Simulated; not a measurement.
**V_La (+1) in a 90-atom cell of La2O3 (P-3m1)**

How does the lattice of La2O3 (P-3m1) respond to V_La at charge +1, and which states lie at the filling edge? The model is a cell of 90 host atoms with 1 La taken out.

Calculated with an electronic-structure code; plane-wave PAW DFT, PBEsol; relaxation and single points of a defect supercell at fixed charge in a uniform background.

### Step 1. Set-up

The cell holds 89 atoms: 35 La and 54 O. Cell: a = 11.719 Å, b = 11.719 Å, c = 12.082 Å, α = 90.0°, β = 90.0°, γ = 120.0°. It derives from La2O3 (space group P-3m1). Nearest the centre at fractional (0.556, 0.444, 0.377): O73 at 2.35 Å, O34 at 2.35 Å, O43 at 2.35 Å, O42 at 2.42 Å, O79 at 2.70 Å, O89 at 2.70 Å, O49 at 2.70 Å, O47 at 3.62 Å. The cell carries charge +1.

Coordinates:

```xyz
89
Lattice="11.7186 0.0000 0.0000 -5.8593 10.1486 0.0000 0.0000 0.0000 12.0821" Properties=species:S:1:pos:R:3 pbc="T T T"
La    1.9531    1.1276    4.5587
La    0.0000    2.2552    1.4823
O     1.9531    1.1276    2.1385
O     0.0000    2.2552    3.9025
O     0.0000    0.0000    0.0000
La    1.9531    1.1276   10.5997
La    0.0000    2.2552    7.5234
O     1.9531    1.1276    8.1795
O     0.0000    2.2552    9.9435
O     0.0000    0.0000    6.0410
La    0.0000    4.5105    4.5587
La   -1.9531    5.6381    1.4823
O     0.0000    4.5105    2.1385
O    -1.9531    5.6381    3.9025
O    -1.9531    3.3829    0.0000
La    0.0000    4.5105   10.5997
La   -1.9531    5.6381    7.5234
O     0.0000    4.5105    8.1795
O    -1.9531    5.6381    9.9435
O    -1.9531    3.3829    6.0410
La   -1.9531    7.8934    4.5587
La   -3.9062    9.0210    1.4823
O    -1.9531    7.8934    2.1385
O    -3.9062    9.0210    3.9025
O    -3.9062    6.7657    0.0000
La   -1.9531    7.8934   10.5997
La   -3.9062    9.0210    7.5234
O    -1.9531    7.8934    8.1795
O    -3.9062    9.0210    9.9435
O    -3.9062    6.7657    6.0410
La    5.8593    1.1276    4.5587
La    3.9062    2.2552    1.4823
O     5.8593    1.1276    2.1385
O     3.9062    2.2552    3.9025
O     3.9062    0.0000    0.0000
La    5.8593    1.1276   10.5997
La    3.9062    2.2552    7.5234
O     5.8593    1.1276    8.1795
O     3.9062    2.2552    9.9435
O     3.9062    0.0000    6.0410
La    1.9531    5.6381    1.4823
O     3.9062    4.5105    2.1385
O     1.9531    5.6381    3.9025
O     1.9531    3.3829    0.0000
La    3.9062    4.5105   10.5997
La    1.9531    5.6381    7.5234
O     3.9062    4.5105    8.1795
O     1.9531    5.6381    9.9435
O     1.9531    3.3829    6.0410
La    1.9531    7.8934    4.5587
La    0.0000    9.0210    1.4823
O     1.9531    7.8934    2.1385
O     0.0000    9.0210    3.9025
O     0.0000    6.7657    0.0000
La    1.9531    7.8934   10.5997
La    0.0000    9.0210    7.5234
O     1.9531    7.8934    8.1795
O     0.0000    9.0210    9.9435
O     0.0000    6.7657    6.0410
La    9.7655    1.1276    4.5587
La    7.8124    2.2552    1.4823
O     9.7655    1.1276    2.1385
O     7.8124    2.2552    3.9025
O     7.8124    0.0000    0.0000
La    9.7655    1.1276   10.5997
La    7.8124    2.2552    7.5234
O     9.7655    1.1276    8.1795
O     7.8124    2.2552    9.9435
O     7.8124    0.0000    6.0410
La    7.8124    4.5105    4.5587
La    5.8593    5.6381    1.4823
O     7.8124    4.5105    2.1385
O     5.8593    5.6381    3.9025
O     5.8593    3.3829    0.0000
La    7.8124    4.5105   10.5997
La    5.8593    5.6381    7.5234
O     7.8124    4.5105    8.1795
O     5.8593    5.6381    9.9435
O     5.8593    3.3829    6.0410
La    5.8593    7.8934    4.5587
La    3.9062    9.0210    1.4823
O     5.8593    7.8934    2.1385
O     3.9062    9.0210    3.9025
O     3.9062    6.7657    0.0000
La    5.8593    7.8934   10.5997
La    3.9062    9.0210    7.5234
O     5.8593    7.8934    8.1795
O     3.9062    9.0210    9.9435
O     3.9062    6.7657    6.0410
```

The host's dielectric constants go in as inputs: (4.91, 4.91, 4.84) for the electrons alone, (26.30, 26.30, 27.07) with the ions, computed on the host (DFPT, PBEsol).

The cell's shortest repeat is 11.7 Å.

### Step 2. Relaxation, PBEsol

Random displacements of about 0.05 Å break the site symmetry at the start, so that the relaxation can reach a distorted minimum if there is one. Forces are taken at one point at (¼, ¼, ¼). The cell holds 1 electron fewer than the neutral one, with a uniform background that keeps it neutral on the whole.

A first try with fixed occupations did not converge (129 cycles in all, 5.1 s). This run has a Fermi–Dirac width of 0.01 eV.

Input file qp1.relax_smeared/input.yaml:

```yaml
crystal:
  lattice:
    - [3.90620401, -3.0e-08, 0.0]
    - [-1.95310198, 3.38287192, 0.0]
    - [0.0, 0.0, 6.04102513]
  atoms:
    - { symbol: La, position: [0.66666667, 0.33333333, 0.75461999] }
    - { symbol: La, position: [0.33333333, 0.66666667, 0.24538001] }
    - { symbol: O, position: [0.66666667, 0.33333333, 0.35399673] }
    - { symbol: O, position: [0.33333333, 0.66666667, 0.64600327] }
    - { symbol: O, position: [0.0, 0.0, 0.0] }
  supercell: [3, 3, 2]
  defects: [{ vacancy: 40 }]
total_charge: 1
basis:
  ecutwfc: 420
  xc_grid: 2
hamiltonian:
  xc: pbesol
  pseudopotentials: { kind: paw, paw: { folder: soft_1 }, xc_functional: pbe }
kpoints:
  mp_grid: { grid: [1, 1, 1], shift: [0.25, 0.25, 0.25] }
scf:
  occupations: { method: fermi_dirac, width: 0.01 }
  max_iter: 80
output:
  forces: true
  charged_corrections: { epsilon: [4.91, 4.91, 4.84], static_epsilon: [26.3, 26.3, 27.07] }
relax:
  f_tol: 0.02
  max_steps: 80
  random_displacement: { amplitude: 0.05, seed: 3945 }
checkpoint:
  write: "../qp1.relax_smeared.run"
  compress: false
  write_wavefunctions: true
  write_every: 100000
```

Run with:

```
dft run input.yaml --threads 32 --pin off --max-ram 56524MiB --backend cuda --events-out ev --progress --plain --runs-dir out --max-vram 78GiB
```

Numbers of over 12 decimals in the logs are rounded to 6 here.

Output:

```text
Engine: dft, aarch64-unknown-linux-gnu
[...]
Pseudopotential: La, paw, valence charge 11, recommended cutoff 420 eV (normal), soft_1/La.paw
Pseudopotential: O, paw, valence charge 6, recommended cutoff 420 eV (normal), soft_1/O.paw
Functional definition: PBEsol
[...]
Crystal: 89 atoms, lattice volume = 1436.890 Å³
Basis set: ecut = 420 eV, 28079 PW (Γ), exchange–correlation on 160×160×162 points (8 copies of the dense FFT grid, shifted against one another)
Bands: 443, of which v1, the nominal top of the filled ones, is band 354 counted from 1 (353 counted from 0)
[...]
k-points: 1
[...]
Functional: x = pbesol(κ = 0.804, μ = 0.123457), c = pbesol(β = 0.046)
[...]
SCF iter  16: F=-246105.056725 eV  HF=-246105.056725 eV  |F-HF|=5.69e-7  |Δ(HF+E_count)|=   4.29e-6  Δρ=1.20e-5  dr2=3.09e-6  ethr=1.41e-9  ⟨swp⟩=4.0  Hψ=1214  notcnv=0
SCF 1 converged in 16 iterations: F = -246105.056725 eV  dr2 = 3.09e-6
[...]
relax step   1: F+E_penalty+E_count = -246105.05672473 eV  Δ(F+E_penalty+E_count) = +0.000e0 eV  max|allowed force component| = 1.185e0 eV/Å  Δτ_max = 0.0000 Å  (16 SCF iters, dr2 threshold 1.00e-5 eV [...]
[...]
preconditioner: auto → LDOS  [insulator: Δε(μ)=0.027 eV  Ē_g=12.465 eV  σ=0.010 eV  W_gap=0.57  n_scr=350 (ndim 8)  ℏωp=24.7 eV  f_vac=0.029  D(μ)=94.86/eV (n_scr^D=1020)  ε∞_Penn≈4.9  β→1.0]
[...]
relax step   4: F+E_penalty+E_count = -246107.24670201 eV  Δ(F+E_penalty+E_count) = -1.111e-1 eV  max|allowed force component| = 1.516e-1 eV/Å  Δτ_max = 0.2000 Å  (10 SCF iters, dr2 threshold 2.94e-5  [...]
[...]
SCF 10 converged in 11 iterations: F = -246107.382599 eV  dr2 = 8.81e-7
[...]
SCF 12 converged in 10 iterations: F = -246107.384931 eV  dr2 = 7.46e-7
[...]
SCF 13 converged in 5 iterations: F = -246107.384931 eV  dr2 = 6.26e-8
[...]
SCF converged after 5 iterations
[...]
```

The job ended after 14 s (1 × NVIDIA GB200 with 32 threads of Arm Neoverse V2, shared host; peak memory 1.6 GiB).

The steps of the relaxation:

```
step  energy less that of the first step (eV)  largest force component (eV/Å)
   1                                   0.0000                          1.1852
   2                                  -1.6162                          0.5117
   3                                  -2.0789                          0.3969
   4                                  -2.1900                          0.1516
   5                                  -2.2554                          0.1267
   6                                  -2.3045                          0.1113
   7                                  -2.3037                          0.2402
   8                                  -2.3187                          0.0707
   9                                  -2.3255                          0.0554
  10                                  -2.3259                          0.0807
  11                                  -2.3272                          0.0605
  12                                  -2.3282                          0.0071
  13                                  -2.3282                          0.0070
```

Relaxation step 7 was tried and not accepted.

The atoms that moved most (Å, from the sites as typed, ahead of the random displacement):

```
atom      dx      dy      dz  length
 O42  -0.010   0.005  -0.948   0.948
 O89   0.014   0.272   0.157   0.314
 O49  -0.239  -0.137   0.150   0.314
 O79   0.224  -0.139   0.145   0.301
 O74   0.219  -0.122  -0.087   0.265
 O44  -0.215  -0.121  -0.076   0.258
 O84   0.020   0.241  -0.088   0.257
 O73   0.101   0.068  -0.072   0.141
```

The largest force component ends at 0.0070 eV/Å, within the tolerance of 0.02 eV/Å. The energy fell by 2.33 eV, counted from the randomly displaced start.

The atoms nearest to the centre after the run:

```
atom  distance (Å)
 O43         2.478
 O34         2.479
 O73         2.487
 O79         2.999
 O49         3.010
 O89         3.012
 O42         3.369
 O47         3.592
```

### Step 3. Single point on the relaxed structure

The relaxed structure is kept and the sampling changed to a 2×2×2 shifted mesh. This run also reports how far each state near the gap is spread.

The sampling is now a 2×2×2 shifted mesh.

Input file qp1.point/input.yaml:

```yaml
crystal:
  checkpoint: "../qp1.relax_smeared.run"
  host: checkpoint
total_charge: 1
basis:
  ecutwfc: 420
  xc_grid: 2
hamiltonian:
  xc: pbesol
  pseudopotentials: { kind: paw, paw: { folder: soft_1 }, xc_functional: pbe }
kpoints:
  mp_grid: { grid: [2, 2, 2], shift: [0.5, 0.5, 0.5] }
scf:
  occupations: { method: fermi_dirac, width: 0.01 }
  max_iter: 80
output:
  forces: true
  eigenvalues: true
  charged_corrections:
    epsilon: [4.91, 4.91, 4.84]
    static_epsilon: [26.3, 26.3, 27.07]
    defect_position: [0.555556, 0.444444, 0.37731]
  eigenstates: { localisation: true }
  populations: true
checkpoint:
  read: "../qp1.relax_smeared.run"
  write: "../qp1.point.run"
  compress: false
  write_wavefunctions: false
  write_every: 100000
```

Output:

```text
crystal.checkpoint: the structure is that of <dir>, a `relax` run, at its step 13: its result, under pbesol at a charge of 1 e; 89 atoms read, 0 with a starting moment; crystal.structure_sha256 for th [...]
[...]
Crystal: 89 atoms, lattice volume = 1436.890 Å³
Basis set: ecut = 420 eV, 28079 PW (Γ), exchange–correlation on 160×160×162 points (8 copies of the dense FFT grid, shifted against one another)
Bands: 443, of which v1, the nominal top of the filled ones, is band 354 counted from 1 (353 counted from 0)
[...]
SCF iter   2: F=—  HF=-246107.404840 eV  |F-HF|=—  |Δ(HF+E_count)|=   9.39e-3  Δρ=1.18e-3  dr2=2.70e-2  ethr=1.75e-5  ⟨swp⟩=5.0  Hψ=2365  notcnv=0  defer=162
[...]
SCF iter  14: F=—  HF=-246107.403351 eV  |F-HF|=—  |Δ(HF+E_count)|=   6.60e-8  Δρ=4.56e-6  dr2=4.86e-7  ethr=1.71e-10  ⟨swp⟩=1.0  Hψ=1454  notcnv=0  defer=257
SCF iter  15: F=—  HF=-246107.403351 eV  |F-HF|=—  |Δ(HF+E_count)|=   2.82e-8  Δρ=2.65e-6  dr2=1.70e-7  ethr=6.86e-11  ⟨swp⟩=2.0  Hψ=1475  notcnv=0  defer=257
[...]
SCF 1 converged in 16 iterations: F = -246107.403351 eV  dr2 = 5.87e-8
[...]
SCF converged after 16 iterations
[...]
--- Löwdin populations: 89 sites ---
[...]
spilling = 0.002079 (of n_electrons = 708.000000)
[...]
```

Run time: 5.8 s. Hardware: 1 × NVIDIA GB200 with 32 threads; peak memory 3.3 GiB.

Under PBEsol at a 2×2×2 shifted mesh the largest force component on this structure is 0.07 eV/Å.

States next to the filling edge at the first k-point, on the run's own zero (eigenstates.tsv). The participation number counts the atoms that a state is spread over, of 89; bands count from 0.

```
spin  band  energy (eV)  occupation  participation  largest share on  share
both   349        9.257        2.00           41.3               O49   0.05
both   350        9.265        2.00           48.4               O59   0.04
both   351        9.285        2.00           47.3               O20   0.04
both   352        9.309        1.95           41.6               O59   0.07
both   353        9.346        0.96           28.3               O49   0.10
both   354        9.354        0.58           38.5               O89   0.07
both   355        9.384        0.04           44.6               O44   0.05
both   356       13.361        0.00           71.8              La41   0.03
both   357       13.407        0.00           64.1              La41   0.04
both   358       13.442        0.00           68.6              La12   0.03
both   359       13.507        0.00           55.2              La12   0.04
```

From the caveats of place-levels on the PBEsol run of this state at a 2×2×2 shifted mesh, each cut to its opening words:

- charge +1: it parts from the run at its places by a charge that spreads by about 3.7 Å along one vector (1.8 Å or more is wide), by its potential at epsilon [4.91, 4.91, [...]
- charge +1: its displacements don't fall off away from the defect: farther atoms stand 0.031 Å off the host's places

### Step 4. Summary of results

- charge: +1
- total moment: none, the run has no spin polarisation
- energy over the lowest state of this charge, uncorrected: 0.07 eV
- energy gained in the first finished relaxation of this state as set up: 2.33 eV, from the randomly displaced start
- largest displacement from the ideal sites: 0.95 Å
- atoms nearest to the centre: O 2.48, O 2.48, O 2.49, O 3.00, O 3.01, O 3.01 Å
- states at the filling edge: filled in part

At charge +1 the cell relaxes by 2.33 eV from its start (a figure that depends in part on that start) in its first finished relaxation; after the last one (PBEsol) atoms stand up to 0.95 Å from the ideal sites. place-levels (PBEsol) holds charge +1 at 2 μB (lowest) and 0 μB (0.06 eV over the lowest), and puts (+1/0) at -0.06 eV (with band filling) above the valence top, with a gap of 3.77 eV. Another run of this charge, with another spin or start, lies 0.07 eV lower under PBEsol at a 2×2×2 shifted mesh, a margin that sampling or further relaxation can turn. The energy fell by 2.328 eV from the randomly displaced start; against the sites as typed, O42 ends farthest off, by 0.95 Å. Under PBEsol at a 2×2×2 shifted mesh, some levels at the filling edge are filled in part, under a smearing of 0.01 eV. Fixed occupations did not converge here, and a width of 0.01 eV did. Limits: PBEsol makes the gap too small and tends to spread out bound carriers; spin–orbit coupling, which can matter with heavy atoms, is left out.

[Logs are printed without paths, hosts, clocks, repeated set-up lines and the standing remarks that a program may print on its own settings, such as how far it seeks lower states.]

[Hosts, paths, dates, database ids (printed as entryN), source tags and the programs' standing remarks are cut or masked in the printed files.]

[A defect's name tells the site on which it was built; relaxed atoms can leave that site.]

[For some hosts the program warned that the k-mesh of the response run may be too coarse for force constants and the static dielectric constant; such warnings are not shown here.]
